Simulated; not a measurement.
## CdSe (P6_3mc): Cd_Se, q = 0

Aim: the structure, spin and electronic states of Cd_Se in CdSe (P6_3mc) with charge 0. The model is a cell of 72 host atoms with 1 Se taken out and 1 Cd put in.

Program: an electronic-structure code. Level of theory: plane-wave PAW DFT, r2SCAN; relaxation and single points of a defect supercell. Results are calculated unless marked as measured.

## 1. The structure

The cell holds 72 atoms: 37 Cd and 35 Se. Its edges and angles: a = 13.023 Å, b = 13.023 Å, c = 14.159 Å, α = 90.0°, β = 90.0°, γ = 120.0°. It derives from CdSe (space group P6_3mc). Nearest the centre at fractional (0.556, 0.444, 0.438): Cd36 at 0.00 Å, Cd29 at 2.66 Å, Cd61 at 2.66 Å, Cd37 at 2.66 Å, Cd34 at 2.66 Å, Se31 at 4.34 Å, Se63 at 4.34 Å, Se27 at 4.34 Å.

Structure file:

```xyz
72
Lattice="13.0227 0.0000 0.0000 -6.5113 11.2780 0.0000 0.0000 0.0000 14.1593" Properties=species:S:1:pos:R:3 pbc="T T T"
Cd    0.0000    2.5062    0.0004
Cd    2.1704    1.2531    3.5402
Se    0.0000    2.5062    2.6615
Se    2.1704    1.2531    6.2014
Cd    0.0000    2.5062    7.0801
Cd    2.1704    1.2531   10.6199
Se    0.0000    2.5062    9.7412
Se    2.1704    1.2531   13.2810
Cd   -2.1704    6.2655    0.0004
Cd    0.0000    5.0124    3.5402
Se   -2.1704    6.2655    2.6615
Se    0.0000    5.0124    6.2014
Cd   -2.1704    6.2655    7.0801
Cd    0.0000    5.0124   10.6199
Se   -2.1704    6.2655    9.7412
Se    0.0000    5.0124   13.2810
Cd   -4.3409   10.0249    0.0004
Cd   -2.1704    8.7718    3.5402
Se   -4.3409   10.0249    2.6615
Se   -2.1704    8.7718    6.2014
Cd   -4.3409   10.0249    7.0801
Cd   -2.1704    8.7718   10.6199
Se   -4.3409   10.0249    9.7412
Se   -2.1704    8.7718   13.2810
Cd    4.3409    2.5062    0.0004
Cd    6.5113    1.2531    3.5402
Se    4.3409    2.5062    2.6615
Se    6.5113    1.2531    6.2014
Cd    4.3409    2.5062    7.0801
Cd    6.5113    1.2531   10.6199
Se    4.3409    2.5062    9.7412
Se    6.5113    1.2531   13.2810
Cd    2.1704    6.2655    0.0004
Cd    4.3409    5.0124    3.5402
Se    2.1704    6.2655    2.6615
Cd    4.3409    5.0124    6.2014
Cd    2.1704    6.2655    7.0801
Cd    4.3409    5.0124   10.6199
Se    2.1704    6.2655    9.7412
Se    4.3409    5.0124   13.2810
Cd    0.0000   10.0249    0.0004
Cd    2.1704    8.7718    3.5402
Se    0.0000   10.0249    2.6615
Se    2.1704    8.7718    6.2014
Cd    0.0000   10.0249    7.0801
Cd    2.1704    8.7718   10.6199
Se    0.0000   10.0249    9.7412
Se    2.1704    8.7718   13.2810
Cd    8.6818    2.5062    0.0004
Cd   10.8522    1.2531    3.5402
Se    8.6818    2.5062    2.6615
Se   10.8522    1.2531    6.2014
Cd    8.6818    2.5062    7.0801
Cd   10.8522    1.2531   10.6199
Se    8.6818    2.5062    9.7412
Se   10.8522    1.2531   13.2810
Cd    6.5113    6.2655    0.0004
Cd    8.6818    5.0124    3.5402
Se    6.5113    6.2655    2.6615
Se    8.6818    5.0124    6.2014
Cd    6.5113    6.2655    7.0801
Cd    8.6818    5.0124   10.6199
Se    6.5113    6.2655    9.7412
Se    8.6818    5.0124   13.2810
Cd    4.3409   10.0249    0.0004
Cd    6.5113    8.7718    3.5402
Se    4.3409   10.0249    2.6615
Se    6.5113    8.7718    6.2014
Cd    4.3409   10.0249    7.0801
Cd    6.5113    8.7718   10.6199
Se    4.3409   10.0249    9.7412
Se    6.5113    8.7718   13.2810
```

Known beforehand: the electronic dielectric constant, (8.02, 8.02, 8.09), and the static one, (11.43, 11.43, 12.09), computed on the host (DFPT, PBEsol, on the r2SCAN cell), and a cell off the functional's own equilibrium shifts the ionic part.

The cell's shortest repeat is 13.0 Å.

## 2. Relaxing the atoms, r2SCAN

Random displacements of about 0.05 Å break the site symmetry at the start, so that the relaxation can reach a distorted minimum if there is one. Forces are taken at one point at (¼, ¼, ¼).

File q0.relax/input.yaml:

```yaml
crystal:
  lattice:
    - [4.34089839, 0.0, 0.0]
    - [-2.17044919, 3.75932828, 0.0]
    - [0.0, 0.0, 7.07966347]
  atoms:
    - { symbol: Cd, position: [0.33333333, 0.66666667, 5.722e-05] }
    - { symbol: Cd, position: [0.66666667, 0.33333333, 0.50005722] }
    - { symbol: Se, position: [0.33333333, 0.66666667, 0.37594278] }
    - { symbol: Se, position: [0.66666667, 0.33333333, 0.87594278] }
  supercell: [3, 3, 2]
  defects: [{ substitution: { at: 35, symbol: Cd } }]
basis:
  ecutwfc: 500
  xc_grid: 2
hamiltonian:
  xc: r2scan
  pseudopotentials: { kind: paw, paw: { folder: soft_1 } }
kpoints:
  mp_grid: { grid: [1, 1, 1], shift: [0.25, 0.25, 0.25] }
scf:
  occupations: { method: fixed }
  max_iter: 100
output:
  forces: true
  charged_corrections:
    epsilon: [8.02, 8.02, 8.09]
    static_epsilon: [11.43, 11.43, 12.09]
relax:
  f_tol: 0.02
  max_steps: 80
  random_displacement: { amplitude: 0.05, seed: 306 }
checkpoint:
  write: "../q0.relax.run"
  compress: false
  write_wavefunctions: true
  write_every: 100000
```

On the command line:

```sh
dft run input.yaml --threads 32 --pin off --max-ram 56524MiB --backend cuda --events-out ev --progress --plain --runs-dir out --max-vram 78GiB
```

The log of the run:

```text
[... repeated set-up lines and file paths are left out, and long positions are rounded to six places ...]
Engine: dft, aarch64-unknown-linux-gnu
[...]
Pseudopotential: Cd, paw, valence charge 20, recommended cutoff 500 eV (meta_gga), soft_1/Cd.paw
Pseudopotential: Se, paw, valence charge 16, recommended cutoff 500 eV (meta_gga), soft_1/Se.paw
Functional definition: r2SCAN
[...]
Crystal: 72 atoms, lattice volume = 2079.577 Å³
Basis set: ecut = 500 eV, 52785 PW (Γ), exchange–correlation on 192×192×216 points (8 copies of the dense FFT grid, shifted against one another)
Bands: 780, of which v1, the nominal top of the filled ones, is band 650 counted from 1 (649 counted from 0)
[...]
k-points: 1
[...]
Functional: x = r2scan, c = r2scan; τ floored in thin density (d = 2e-4 eV/Å³)
[...]
SCF 1 converged in 10 iterations: F = -497710.698517 eV  dr2 = 5.46e-6
[...]
relax step   1: F+E_penalty+E_count = -497710.69851694 eV  Δ(F+E_penalty+E_count) = +0.000e0 eV  max|allowed force component| = 8.793e-1 eV/Å  Δτ_max = 0.0000 Å  (10 SCF iters, dr2 threshold 1.00e-5 e [...]
[... the SCF cycles and remarks between the steps are left out from here to the last step ...]
relax step   9: F+E_penalty+E_count = -497712.05303789 eV  Δ(F+E_penalty+E_count) = -2.724e-3 eV  max|allowed force component| = 7.305e-2 eV/Å  Δτ_max = 0.0832 Å  (8 SCF iters, dr2 threshold 4.94e-7 e [...]
relax step  10: F+E_penalty+E_count = -497712.05794947 eV  Δ(F+E_penalty+E_count) = -4.912e-3 eV  max|allowed force component| = 2.139e-2 eV/Å  Δτ_max = 0.0247 Å  (8 SCF iters, dr2 threshold 5.25e-7 e [...]
[...]
relax step  11: F+E_penalty+E_count = -497712.05854631 eV  Δ(F+E_penalty+E_count) = -5.968e-4 eV  max|allowed force component| = 1.529e-2 eV/Å  Δτ_max = 0.0107 Å  (8 SCF iters, accepted)
[...]
SCF converged after 2 iterations
[...]
```

Wall time 21 s (1 × NVIDIA GB200 with 32 threads of Arm Neoverse V2, shared host); peak memory 3.8 GiB.

Step by step:

| step | energy less that of the first step (eV) | largest force component (eV/Å) |
| --- | --- | --- |
| 1 | 0.0000 | 0.8793 |
| 2 | -0.7892 | 0.2406 |
| 3 | -1.0408 | 0.2938 |
| 4 | -1.1713 | 0.2386 |
| 5 | -1.2522 | 0.1736 |
| 6 | -1.3071 | 0.1182 |
| 7 | -1.3147 | 0.2260 |
| 8 | -1.3518 | 0.0709 |
| 9 | -1.3545 | 0.0731 |
| 10 | -1.3594 | 0.0214 |
| 11 | -1.3600 | 0.0153 |

The atoms that moved most (Å, from the sites as typed, ahead of the random displacement, the mean shift of all atoms taken out):

| atom | dx | dy | dz | length |
| --- | --- | --- | --- | --- |
| Cd29 | -0.074 | 0.179 | -0.985 | 1.004 |
| Cd34 | -0.078 | -0.615 | 0.125 | 0.632 |
| Cd61 | 0.047 | 0.412 | 0.301 | 0.513 |
| Cd37 | -0.149 | 0.383 | 0.272 | 0.493 |
| Se27 | -0.004 | -0.446 | -0.183 | 0.482 |
| Cd36 | 0.036 | 0.464 | 0.077 | 0.472 |
| Se31 | 0.012 | 0.103 | -0.396 | 0.409 |
| Se59 | -0.193 | -0.219 | 0.122 | 0.316 |

The largest force component ends at 0.0153 eV/Å, within the tolerance of 0.02 eV/Å. The energy fell by 1.36 eV, counted from the randomly displaced start.

Neighbours of Cd36 at the end:

| atom | distance (Å) |
| --- | --- |
| Cd61 | 2.723 |
| Cd29 | 2.799 |
| Cd34 | 2.829 |
| Cd37 | 2.842 |
| Se59 | 4.038 |
| Se44 | 4.124 |
| Se68 | 4.143 |
| Se35 | 4.145 |
| Se60 | 4.188 |
| Se31 | 4.199 |

## 3. Single point on the relaxed structure

Defect states can disperse in a cell of this size, so the energy is taken again at a 2×2×2 shifted mesh, on the relaxed structure. This run also reports how far each state near the gap is spread.

The sampling is now a 2×2×2 shifted mesh.

File q0.point/input.yaml:

```yaml
crystal:
  checkpoint: "../q0.relax.run"
  host: checkpoint
basis:
  ecutwfc: 500
  xc_grid: 2
hamiltonian:
  xc: r2scan
  pseudopotentials: { kind: paw, paw: { folder: soft_1 } }
kpoints:
  mp_grid: { grid: [2, 2, 2], shift: [0.5, 0.5, 0.5] }
scf:
  occupations: { method: fermi_dirac, width: 0.01 }
  max_iter: 100
output:
  forces: true
  eigenvalues: true
  charged_corrections:
    epsilon: [8.02, 8.02, 8.09]
    static_epsilon: [11.43, 11.43, 12.09]
    defect_position: [0.555556, 0.444444, 0.437971]
  eigenstates: { localisation: true }
  populations: true
  band_densities: [{ bands: [v1, v1] }, { bands: [c1, c1] }]
  write_density: true
  write_potential: true
  volumetric_format: npy
checkpoint:
  read: "../q0.relax.run"
  write: "../q0.point.run"
  compress: false
  write_wavefunctions: false
  write_every: 100000
```

The log of the run:

```text
crystal.checkpoint: the structure is that of <dir>, a `relax` run, at its step 11: its result, under r2scan at a charge of 0 e; 72 atoms read, 0 with a starting moment; crystal.structure_sha256 for th [...]
[...]
Crystal: 72 atoms, lattice volume = 2079.577 Å³
Basis set: ecut = 500 eV, 52785 PW (Γ), exchange–correlation on 192×192×216 points (8 copies of the dense FFT grid, shifted against one another)
Bands: 780, of which v1, the nominal top of the filled ones, is band 650 counted from 1 (649 counted from 0)
[...]
SCF iter   2: F=—  HF=-497711.074797 eV  |F-HF|=—  |Δ(HF+E_count)|=   7.86e-3  Δρ=4.47e-4  dr2=6.12e-3  dr2_τ=1.19e-4  ethr=2.42e-6  ⟨swp⟩=2.0  Hψ=4808  notcnv=0
[...]
SCF iter   6: F=—  HF=-497711.090733 eV  |F-HF|=—  |Δ(HF+E_count)|=   2.76e-6  Δρ=4.77e-6  dr2=6.98e-7  dr2_τ=2.54e-8  ethr=4.56e-10  ⟨swp⟩=2.0  Hψ=5528  notcnv=0
SCF iter   7: F=-497711.090733 eV  HF=-497711.090733 eV  |F-HF|=9.20e-9  |Δ(HF+E_count)|=   2.04e-7  Δρ=1.73e-6  dr2=7.65e-8  dr2_τ=2.98e-9  ethr=7.69e-12  ⟨swp⟩=10.2  Hψ=24541  notcnv=0
SCF 1 converged in 7 iterations: F = -497711.090733 eV  dr2 = 7.65e-8
[...]
SCF converged after 7 iterations
[...]
--- Löwdin populations: 72 sites ---
[...]
spilling = 0.005305 (of n_electrons = 1300.000000)
--- Band densities, each state counted as filled ---
[...]
```

It took 12 s on 1 × NVIDIA GB200 with 32 threads; peak memory 5.9 GiB; 2.4 min of CPU time.

Under r2SCAN at a 2×2×2 shifted mesh the largest force component on this structure is 0.08 eV/Å.

From eigenstates.tsv, first k-point; energies on the run's zero. The participation number counts the atoms that a state is spread over, of 72; bands count from 0.

| spin | band | energy (eV) | occupation | participation | largest share on | share |
| --- | --- | --- | --- | --- | --- | --- |
| both | 644 | 6.227 | 2.00 | 46.3 | Se48 | 0.05 |
| both | 645 | 6.261 | 2.00 | 45.2 | Se32 | 0.04 |
| both | 646 | 6.293 | 2.00 | 44.4 | Se31 | 0.04 |
| both | 647 | 6.397 | 2.00 | 44.8 | Se51 | 0.04 |
| both | 648 | 6.455 | 2.00 | 44.6 | Se32 | 0.04 |
| both | 649 | 7.487 | 2.00 | 11.0 | Cd36 | 0.20 |
| both | 650 | 8.610 | 0.00 | 10.1 | Cd36 | 0.22 |
| both | 651 | 8.976 | 0.00 | 13.5 | Cd36 | 0.19 |
| both | 652 | 9.105 | 0.00 | 69.7 | Se31 | 0.02 |
| both | 653 | 9.642 | 0.00 | 61.9 | Cd36 | 0.03 |
| both | 654 | 9.726 | 0.00 | 58.3 | Cd25 | 0.03 |

Under r2SCAN at the first k-point of a 2×2×2 shifted mesh, the highest filled state is spread over 11 of 72 atoms, and the lowest empty one, 1.12 eV above it, is spread over 10 of 72 atoms.

## 4. What came out

```json
{
  "charge": "0",
  "total moment": "none, the run has no spin polarisation",
  "energy gained in the first finished relaxation of this state as set up": "1.36 eV, from the randomly displaced start",
  "largest displacement from the ideal sites": "1.00 Å",
  "neighbours of Cd36": "Cd 2.72, Cd 2.80, Cd 2.83, Cd 2.84, Se 4.04, Se 4.12, Se 4.14, Se 4.15 Å",
  "move of Cd36 off its site": "0.47 Å",
  "highest filled state at the first k-point": "spread over 11 of 72 atoms",
  "lowest empty state at the first k-point": "1.12 eV above it, spread over 10 of 72 atoms"
}
```

In words: At charge 0 the cell relaxes by 1.36 eV from its start (a figure that depends in part on that start) in its first finished relaxation; after the last one (r2SCAN) atoms stand up to 1.00 Å from the ideal sites; at the first k-point the highest filled state is spread over 11 of 72 atoms and the lowest empty one lies 1.12 eV above it. place-levels (r2SCAN) holds charge 0 at 0 μB, and puts (+1/0) at 1.13 eV (no change of the lowest state) and (0/−1) at 1.37 eV (with band filling) above the valence top, with a gap of 1.10 eV. The energy fell by 1.360 eV from the randomly displaced start; against the sites as typed, Cd29 ends farthest off, by 1.00 Å, once the mean shift is taken out. Keep in mind: r2SCAN makes the gap too small and tends to spread out bound carriers; spin–orbit coupling, which can matter with heavy atoms, is left out.

[Logs are printed without paths, hosts, clocks, repeated set-up lines and the standing remarks that a program may print on its own settings, such as how far it seeks lower states.]

[Hosts, paths, dates, database ids (printed as entryN), source tags and the programs' standing remarks are cut or masked in the printed files.]

[A defect's name tells the site on which it was built; relaxed atoms can leave that site.]

[For some hosts the program warned that the k-mesh of the response run may be too coarse for force constants and the static dielectric constant; such warnings are not shown here.]
